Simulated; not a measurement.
System: GdSn3, space group Amm2.

```
Gd Sn
1.0
     4.35520    0.00000    0.00000
     0.00000    2.20195   11.02200
     0.00000   -2.20195   11.02200
Gd Sn
2 6
Direct
  0.50000 0.77500 0.77500
  0.00000 0.00000 0.00000
  0.50000 0.90500 0.90500
  0.00000 0.26500 0.26500
  0.50000 0.15500 0.15500
  0.00000 0.63200 0.63200
  0.50000 0.54000 0.54000
  0.00000 0.39400 0.39400
```

Method: PBEsol with U = 6 eV on Gd f; plane-wave spin-polarised DFT, collinear, default PAW files, self-consistent single point. Settings: cutoff 420 eV, 10×10×10 k-mesh, Fermi-Dirac occupations, smearing width 0.1 eV, search for lower states off, initial order antiferro +-, supercell matrix ([1, 0, 0], [0, 1, 0], [0, 0, 1]), start orbitals atoms, PAW set soft 2, starting moments 7 -7 0 0 0 0 0 0 μB. Functional: PBEsol with U = 6 eV on Gd f. The cell is a database entry; whether it is the phase that this substance takes at low temperature was not checked, so the results belong to this structure alone. The program's own search for lower states was off in the run that this rests on. The 4f shell is half filled, so it carries no orbital moment to first order.

Q: What does the calculation give for the site moment?

By Hund's rule a half-filled 4f shell holds seven parallel spins, so Gd carries about 7 μB. Opposed moments of equal size cancel, so the cell has no net moment. Of the site moment by atom, the largest in size is -7.12 μB, on Gd2.

Site moment by atom:

| atom | site moment (μB) |
| --- | --- |
| Gd1 | 7.08 |
| Gd2 | -7.12 |
| Sn3 | 0.00 |
| Sn4 | -0.01 |
| Sn5 | 0.01 |
| Sn6 | 0.00 |
| Sn7 | 0.01 |
| Sn8 | 0.00 |

Run time: 3.7 min on 4 threads of Intel Xeon Platinum 8124M at 3.00GHz (Skylake/Cascade Lake), shared host (SCF, PBEsol+U, spin-polarised, GdSn3, 8 atoms, k-mesh 10×10×10, cutoff 420 eV).

[Logs and program files are shortened in this print: banners, set-up blocks, solver, clock and traceback lines can be left out without a mark of their own.]

[Logs are printed without paths, hosts, clocks, repeated set-up lines and the standing remarks that a program may print on its own settings, such as how far it seeks lower states.]

[Hosts, paths, dates, database ids (printed as entryN), source tags and the programs' standing remarks are cut or masked in the printed files.]

[Where a cell is said to come from a database of computed structures, the database is the Materials Project.]
